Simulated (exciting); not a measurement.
# O K-edge absorption of CaSnO3, all-electron BSE

Aim: the O K absorption edge of CaSnO3 with the electron–hole interaction treated explicitly, and what each term of the kernel does.

Main program and level: exciting sodium; X-ray absorption, core-level Bethe-Salpeter equation, exchange and statically screened direct term, Tamm-Dancoff, all-electron LAPW+lo LDA.

### Step 1. Starting point

It takes space group R-3 (No. 148, trigonal). The conventional cell has a = 5.487 Å, b = 5.487 Å, c = 15.287 Å, α = 90.00°, β = 90.00°, γ = 120.00°. Sn has 6 O at 2.01 to 2.06 Å nearest. Nearest to Ca lie 6 O at 2.29 to 2.57 Å. O has 2 Sn at 2.01 to 2.06 Å and 2 Ca at 2.29 to 2.57 Å nearest. Farther neighbours and most contacts between anions are not listed.

As a file:

```cif
data_structure
_symmetry_space_group_name_H-M 'R-3:H'
_symmetry_Int_Tables_number 148
_cell_length_a 5.4870
_cell_length_b 5.4870
_cell_length_c 15.2865
_cell_angle_alpha 90.000
_cell_angle_beta 90.000
_cell_angle_gamma 120.000
_cell_volume 398.58
loop_
_atom_site_label
_atom_site_type_symbol
_atom_site_symmetry_multiplicity
_atom_site_Wyckoff_symbol
_atom_site_fract_x
_atom_site_fract_y
_atom_site_fract_z
_atom_site_occupancy
Sn1 Sn 6 c 0.66667 0.33333 0.17803 1
Ca1 Ca 6 c 0.33333 0.66667 0.29967 1
O1 O 18 f 0.94433 0.64867 0.09567 1
```

Differences between curves are given as r.m.s. difference over r.m.s. height.

### Step 2. Ground state

The species files are the program's own, with muffin-tin radii set in the input.

input.xml

```
<input>
  <title>CaSnO3</title>
  <structure speciespath="." autormt="false" epslat="1.0e-5">
    <crystal>
      <basevect>5.1844993665 2.9932721048 9.6291028719</basevect>
      <basevect>-5.1844993665 2.9932721048 9.6291028719</basevect>
      <basevect>0.0000000000 -5.9865442097 9.6291028719</basevect>
    </crystal>
    <species speciesfile="Sn.xml" rmt="2.139">
      <atom coord="0.8447000000 0.8447000000 0.8447000000"/>
      <atom coord="0.1553000000 0.1553000000 0.1553000000"/>
    </species>
    <species speciesfile="Ca.xml" rmt="2.353">
      <atom coord="0.6330000000 0.6330000000 0.6330000000"/>
      <atom coord="0.3670000000 0.3670000000 0.3670000000"/>
    </species>
    <species speciesfile="O.xml" rmt="1.551">
      <atom coord="0.0400000000 0.8000000000 0.4470000000"/>
      <atom coord="0.8000000000 0.4470000000 0.0400000000"/>
      <atom coord="0.4470000000 0.0400000000 0.8000000000"/>
      <atom coord="0.9600000000 0.2000000000 0.5530000000"/>
      <atom coord="0.2000000000 0.5530000000 0.9600000000"/>
      <atom coord="0.5530000000 0.9600000000 0.2000000000"/>
    </species>
  </structure>
  <groundstate do="fromscratch" xctype="LDA_PW" ngridk="3 3 3" rgkmax="6.5" gmaxvr="14" nempty="8" swidth="0.001" maxscl="100" epsengy="1e-5"/>
</input>
```

On the command line:

```bash
> OMP_NUM_THREADS=1 mpirun -n 2 exciting
```

Numbers of over 12 decimals in the logs are rounded to 6 here.

What it wrote:

```text
EXCITING SODIUM started
********************************************************************************
* Ground-state run starting from atomic densities                              *
********************************************************************************
+ Starting initialization                                                      +
[... lattice and species ...]
 Spin treatment                             :    spin-unpolarised
 Number of Bravais lattice symmetries       :      12
[...]
valence-band maximum at    3      0.3333  0.3333  0.0000
     conduction-band minimum at    1      0.0000  0.0000  0.0000
+ Self-consistent loop stopped                                                 +
 STATE.OUT is written
********************************************************************************
* Groundstate module stopped                                                   *
********************************************************************************
 Total time spent (seconds)                 :       224.22
| EXCITING SODIUM stopped                                                      =
[key lines of the parts left out:]
Total energy                               :    -14154.38195192
Fermi energy                               :         0.20627385
```

Wall time 3.8 min (2 MPI ranks of Arm Neoverse V1, shared host).

The mesh shows a gap of 3.25 eV. Core levels (Dirac, from the valence top):

| atom | level | energy (eV) |
| --- | --- | --- |
| O | 1s1/2 | -499.5 |

### Step 3. A richer basis for the empty states

Each species file gets more local orbitals, built from u and its energy derivative at 0.15 Ha and u at 0.9 Ha.

input.xml is that of step 2.

SPECIES.xml, added lines

```
<lo l="L">  <!-- L = 0, 1, 2 -->
  <wf matchingOrder="0" trialEnergy="0.1500" searchE="false"/>
  <wf matchingOrder="1" trialEnergy="0.1500" searchE="false"/>
  <wf matchingOrder="0" trialEnergy="0.9000" searchE="false"/>
</lo>
```

On the command line:

```bash
> OMP_NUM_THREADS=1 mpirun -n 2 exciting
```

What it wrote:

```text
EXCITING SODIUM started
********************************************************************************
* Ground-state run starting from atomic densities                              *
********************************************************************************
+ Starting initialization                                                      +
[... lattice and species ...]
 Spin treatment                             :    spin-unpolarised
 Number of Bravais lattice symmetries       :      12
[...]
valence-band maximum at    3      0.3333  0.3333  0.0000
     conduction-band minimum at    1      0.0000  0.0000  0.0000
+ Self-consistent loop stopped                                                 +
 STATE.OUT is written
********************************************************************************
* Groundstate module stopped                                                   *
********************************************************************************
 Total time spent (seconds)                 :       236.58
| EXCITING SODIUM stopped                                                      =
[key lines of the parts left out:]
Total energy                               :    -14154.38433838
Fermi energy                               :         0.20658238
```

Elapsed: 4 min, on 2 MPI ranks.

Against the first ground state the total energy moves by -6 meV an atom and the gap by 0.00 eV.

### Step 4. Screening, kernels and BSE for O atom 5

The absorber has 1 Sn at 2.01 Å, 1 Sn at 2.06 Å, 1 Ca at 2.29 Å and 1 Ca at 2.57 Å (4-fold, site symmetry 1).

input.xml: that of step 3 with these lines changed.

```diff
@@ -25,3 +25,20 @@
   </structure>
-  <groundstate do="fromscratch" xctype="LDA_PW" ngridk="3 3 3" rgkmax="6.5" gmaxvr="14" nempty="8" swidth="0.001" maxscl="100" epsengy="1e-5"/>
+  <groundstate do="skip" xctype="LDA_PW" ngridk="3 3 3" rgkmax="6.5" gmaxvr="14" nempty="8" swidth="0.001" maxscl="100" epsengy="1e-5"/>
+  <xs xstype="BSE" ngridk="2 2 2" ngridq="2 2 2" vkloff="0.097 0.273 0.493" rgkmax="6.5" nempty="58" gqmax="3" lmaxapwwf="5" lmaxemat="2" broad="0.01654" tevout="true">
+    <energywindow intv="18.033 19.650" points="439"/>
+    <screening screentype="full" nempty="89"/>
+    <BSE xas="true" xasspecies="3" xasatom="1" xasedge="K" bsetype="singlet" nstlxas="1 54"/>
+    <qpointset>
+      <qpoint>0 0 0</qpoint>
+    </qpointset>
+    <plan>
+      <doonly task="xsgeneigvec"/>
+      <doonly task="writepmatxs"/>
+      <doonly task="scrgeneigvec"/>
+      <doonly task="scrwritepmat"/>
+      <doonly task="screen"/>
+      <doonly task="scrcoulint"/>
+      <doonly task="exccoulint"/>
+    </plan>
+  </xs>
 </input>
```

input.xml for the last start (plan only)

```
  <plan>
    <doonly task="bse"/>
  </plan>
```

On the command line:

```bash
> OMP_NUM_THREADS=1 mpirun -n 2 exciting
> OMP_NUM_THREADS=2 exciting
```

What it wrote:

```text
| EXCITING SODIUM started for task xsgeneigvec ( 301)                          =
One-shot GS runs for BSE calculations
One-shot GS runs for k+qmt/2 grids
Info(xsgeneigvec): Generating eigenvectors for Q-point      1
Info(xsgeneigvec): Generation of eigenvectors finished
| EXCITING SODIUM started for task writepmatxs ( 320)                          =
Info(writepmatxs): Momentum matrix elements finished
| EXCITING SODIUM started for task scrgeneigvec ( 401)                         =
One-shot GS runs for BSE calculations
One-shot GS runs for k+qmt/2 grids
[...]
Info(setup_bse_block): Setting up RR part of hamiltonian
Info(setup_bse_block): Singlet spin state
Info(bse): Diagonalizing RR Hamiltonian (TDA)
Info(bse): Invoking Lapack routine ZHEEVR
       864 eigen solutions found in the interval:
         i1=       1 i2=     864
Info(bse): Writing excition energies and oscillator strengths to text file.
Info(makespectrum_dist): Making spectrum using formula for coupling with time reversed AR basis.
Info(makespectrum_dist): Using formalism for vanishing momentum transfer.
Info(writederived): Writing quantities derived from the macroscopic dielectric function.
Info(bselauncher): Spectrum finished for iqmt=  1
Info(bselauncher): All done for BSE type singlet
```

The job ended after 11 min (2 MPI ranks).

Wall time by task: xsgeneigvec 24 s, writepmatxs 8.9 s, scrgeneigvec 21 s, scrwritepmat 8.7 s, screen 2.4 min, scrcoulint 2 min, exccoulint 5.9 min, bse 2.3 s.

The O K spectrum of O atom 5 (energy from the Kohn–Sham onset, core level to the lowest empty state found on the meshes used, 502.71 eV; the ground-state mesh sets it, and the shifted mesh has its lowest transition 0.73 eV above it; Im ε scaled to the maximum of the singlet run; cut below the end of the band set):

| E (eV) | isotropic | ε ⊥ c | ε ∥ c |
| --- | --- | --- | --- |
| -4.5 | 0.02 | 0.02 | 0.02 |
| -4.0 | 0.03 | 0.03 | 0.02 |
| -3.5 | 0.03 | 0.03 | 0.03 |
| -3.0 | 0.04 | 0.04 | 0.03 |
| -2.5 | 0.05 | 0.05 | 0.04 |
| -2.0 | 0.07 | 0.07 | 0.06 |
| -1.5 | 0.11 | 0.12 | 0.09 |
| -1.0 | 0.20 | 0.21 | 0.16 |
| -0.5 | 0.40 | 0.44 | 0.32 |
| 0.0 | 0.62 | 0.74 | 0.39 |
| 0.5 | 0.75 | 0.89 | 0.47 |
| 1.0 | 0.85 | 0.92 | 0.73 |
| 1.5 | 1.00 | 0.99 | 1.00 |
| 2.0 | 0.89 | 0.86 | 0.94 |
| 2.5 | 0.80 | 0.80 | 0.80 |
| 3.0 | 0.72 | 0.76 | 0.64 |
| 3.5 | 0.66 | 0.70 | 0.57 |
| 4.0 | 0.60 | 0.60 | 0.59 |
| 4.5 | 0.55 | 0.55 | 0.56 |
| 5.0 | 0.56 | 0.57 | 0.55 |
| 5.5 | 0.55 | 0.54 | 0.56 |
| 6.0 | 0.57 | 0.54 | 0.64 |
| 6.5 | 0.61 | 0.56 | 0.70 |
| 7.0 | 0.58 | 0.55 | 0.66 |
| 7.5 | 0.50 | 0.46 | 0.60 |
| 8.0 | 0.42 | 0.38 | 0.48 |
| 8.5 | 0.32 | 0.31 | 0.35 |
| 9.0 | 0.26 | 0.26 | 0.26 |
| 9.5 | 0.23 | 0.23 | 0.23 |
| 10.0 | 0.22 | 0.22 | 0.22 |
| 10.5 | 0.19 | 0.18 | 0.21 |
| 11.0 | 0.17 | 0.15 | 0.20 |
| 11.5 | 0.15 | 0.14 | 0.17 |
| 12.0 | 0.16 | 0.16 | 0.16 |
| 12.5 | 0.18 | 0.19 | 0.16 |
| 13.0 | 0.17 | 0.18 | 0.15 |
| 13.5 | 0.17 | 0.19 | 0.13 |
| 14.0 | 0.16 | 0.18 | 0.12 |
| 14.5 | 0.15 | 0.16 | 0.13 |
| 15.0 | 0.15 | 0.15 | 0.15 |
| 15.5 | 0.16 | 0.15 | 0.18 |
| 16.0 | 0.18 | 0.14 | 0.24 |
| 16.5 | 0.19 | 0.14 | 0.27 |
| 17.0 | 0.18 | 0.13 | 0.27 |
| 17.5 | 0.19 | 0.15 | 0.26 |
| 18.0 | 0.18 | 0.15 | 0.25 |
| 18.5 | 0.19 | 0.15 | 0.27 |
| 19.0 | 0.20 | 0.16 | 0.28 |
| 19.5 | 0.17 | 0.16 | 0.20 |
| 20.0 | 0.17 | 0.15 | 0.21 |
| 20.5 | 0.19 | 0.17 | 0.22 |

Maxima (height): 0.3 eV (0.76), 1.4 eV (1.00), 6.4 eV (0.61), 12.6 eV (0.18) and 18.9 eV (0.20).

The Hamiltonian has 864 rows. The lowest groups of eigenvalues and the brightest ones, on the scale above (the program counts from the shifted mesh's onset, 0.73 eV higher). Core spinors bring spin-forbidden partners, so dark means forbidden by spin or by symmetry, and the shifted mesh splits states that symmetry would keep together:

| energy (eV) | states within 10 meV | relative strength |
| --- | --- | --- |
| -0.506 | 1 | dark |
| -0.491 | 1 | 0.48 |
| 0.159 | 1 | dark |
| 0.186 | 1 | 1.00 |
| 0.417 | 1 | dark |
| 0.429 | 1 | 0.50 |
| 1.098 | 1 | 0.62 |
| 1.482 | 1 | 0.43 |
| 1.552 | 1 | 0.46 |
| 1.847 | 2 | 0.30 |

### Step 5. Independent particles

input.xml: that of step 4 with these lines changed.

```diff
@@ -29,3 +29,3 @@
     <screening screentype="full" nempty="89"/>
-    <BSE xas="true" xasspecies="3" xasatom="1" xasedge="K" bsetype="singlet" nstlxas="1 54"/>
+    <BSE xas="true" xasspecies="3" xasatom="1" xasedge="K" bsetype="IP" nstlxas="1 54"/>
     <qpointset>
@@ -34,9 +34,3 @@
     <plan>
-      <doonly task="xsgeneigvec"/>
-      <doonly task="writepmatxs"/>
-      <doonly task="scrgeneigvec"/>
-      <doonly task="scrwritepmat"/>
-      <doonly task="screen"/>
-      <doonly task="scrcoulint"/>
-      <doonly task="exccoulint"/>
+      <doonly task="bse"/>
     </plan>
```

On the command line:

```bash
> OMP_NUM_THREADS=2 exciting
```

What it wrote:

```text
| EXCITING SODIUM started for task bse ( 445)                                  =
Info(bselauncher): Init time:    1.470623
Info(bselauncher): Setting up and diagonalizing BSE Hamiltonian.
Info(bselauncher): Using momentum transfer vectors from list :   1 to  1
Info(bselauncher): Distributing qmt-points over   1 processes.
Info(bselauncher): BSE type: IP
Info(bselauncher): Momentum transfer list index: iqmt=  1
Info(bselauncher): Momentum transfer: vqmtl=   0.000   0.000   0.000
Info(bse): Inspecting occupations...
Info(setranges_modxs): Number of non-reduced k-points:        8
[...]
highest unoccupied state: 102
  Opening gap with a scissor of:      0.000/H      0.000/eV
Info(select_transitions): Number of participating transitions:     864
Info(bse): Selecting transitions...
Info(bse):bsegap (eV):   503.438643
Info(bse): IP requested, nothing much to do
Info(bse): Writing excition energies and oscillator strengths to text file.
Info(makespectrum_dist): Making spectrum using formula for coupling with time reversed AR basis.
Info(makespectrum_dist): Using formalism for vanishing momentum transfer.
Info(writederived): Writing quantities derived from the macroscopic dielectric function.
Info(bselauncher): Spectrum finished for iqmt=  1
Info(bselauncher): All done for BSE type IP
```

Elapsed: 3 s, on 2 threads.

Maxima (height): 3.6 eV (0.62), 5.8 eV (0.54), 8.8 eV (0.85), 18.4 eV (0.25) and 20.1 eV (0.28); 1 lower ones aren't listed. The spectrum differs from the singlet run by 68 % r.m.s. Moving the earlier curve by +2.9 eV leaves 30 %. The highest maximum lies at 8.8 eV (0.85), against 1.4 eV (1.00).

### Step 6. Exchange alone

input.xml: that of step 5 with these lines changed.

```diff
@@ -29,3 +29,3 @@
     <screening screentype="full" nempty="89"/>
-    <BSE xas="true" xasspecies="3" xasatom="1" xasedge="K" bsetype="IP" nstlxas="1 54"/>
+    <BSE xas="true" xasspecies="3" xasatom="1" xasedge="K" bsetype="RPA" nstlxas="1 54"/>
     <qpointset>
```

On the command line:

```bash
> OMP_NUM_THREADS=2 exciting
```

What it wrote:

```text
| EXCITING SODIUM started for task bse ( 445)                                  =
Info(bselauncher): Init time:    1.470361
Info(bselauncher): Setting up and diagonalizing BSE Hamiltonian.
Info(bselauncher): Using momentum transfer vectors from list :   1 to  1
Info(bselauncher): Distributing qmt-points over   1 processes.
Info(bselauncher): BSE type: RPA
Info(bselauncher): Momentum transfer list index: iqmt=  1
Info(bselauncher): Momentum transfer: vqmtl=   0.000   0.000   0.000
Info(bse): Inspecting occupations...
Info(setranges_modxs): Number of non-reduced k-points:        8
[...]
Info(setup_bse_block): Setting up RR part of hamiltonian
Info(setup_bse_block): Using RPA approximation
Info(bse): Diagonalizing RR Hamiltonian (TDA)
Info(bse): Invoking Lapack routine ZHEEVR
       864 eigen solutions found in the interval:
         i1=       1 i2=     864
Info(bse): Writing excition energies and oscillator strengths to text file.
Info(makespectrum_dist): Making spectrum using formula for coupling with time reversed AR basis.
Info(makespectrum_dist): Using formalism for vanishing momentum transfer.
Info(writederived): Writing quantities derived from the macroscopic dielectric function.
Info(bselauncher): Spectrum finished for iqmt=  1
Info(bselauncher): All done for BSE type RPA
```

It took 3 s on 2 threads.

Maxima (height): 3.6 eV (0.60), 5.8 eV (0.53), 8.8 eV (0.86), 18.4 eV (0.26) and 20.1 eV (0.29); 1 lower ones aren't listed. Against the independent-particle run the r.m.s. difference is 3 %.

### Step 7. Direct term alone

input.xml: that of step 6 with these lines changed.

```diff
@@ -29,3 +29,3 @@
     <screening screentype="full" nempty="89"/>
-    <BSE xas="true" xasspecies="3" xasatom="1" xasedge="K" bsetype="RPA" nstlxas="1 54"/>
+    <BSE xas="true" xasspecies="3" xasatom="1" xasedge="K" bsetype="triplet" nstlxas="1 54"/>
     <qpointset>
```

On the command line:

```bash
> OMP_NUM_THREADS=2 exciting
```

What it wrote:

```text
| EXCITING SODIUM started for task bse ( 445)                                  =
Info(bselauncher): Init time:    1.470261
Info(bselauncher): Setting up and diagonalizing BSE Hamiltonian.
Info(bselauncher): Using momentum transfer vectors from list :   1 to  1
Info(bselauncher): Distributing qmt-points over   1 processes.
Info(bselauncher): BSE type: triplet
Info(bselauncher): Momentum transfer list index: iqmt=  1
Info(bselauncher): Momentum transfer: vqmtl=   0.000   0.000   0.000
Info(bse): Inspecting occupations...
[...]
Info(setup_bse_block): Setting up RR part of hamiltonian
Info(setup_bse_block): Triplet spin state
Info(bse): Diagonalizing RR Hamiltonian (TDA)
Info(bse): Invoking Lapack routine ZHEEVR
       864 eigen solutions found in the interval:
         i1=       1 i2=     864
Info(bse): Writing excition energies and oscillator strengths to text file.
Info(makespectrum_dist): Making spectrum using formula for coupling with time reversed AR basis.
Info(makespectrum_dist): Using formalism for vanishing momentum transfer.
Info(writederived): Writing quantities derived from the macroscopic dielectric function.
Info(bselauncher): Spectrum finished for iqmt=  1
Info(bselauncher): All done for BSE type triplet
```

Wall time 3 s (2 threads).

Maxima (height): 0.3 eV (0.81), 1.4 eV (1.02), 6.4 eV (0.60), 12.5 eV (0.17) and 18.9 eV (0.20). The spectrum differs from the singlet run by 3 % r.m.s.

(Continued in part 2 of 2.)

[Banner, clock and machine lines of the logs are left out without a mark of their own.]

[Logs are printed without paths, hosts, clocks, repeated set-up lines and the standing remarks that a program may print on its own settings, such as how far it seeks lower states.]

[Hosts, paths, dates, database ids (printed as entryN), source tags and the programs' standing remarks are cut or masked in the printed files.]
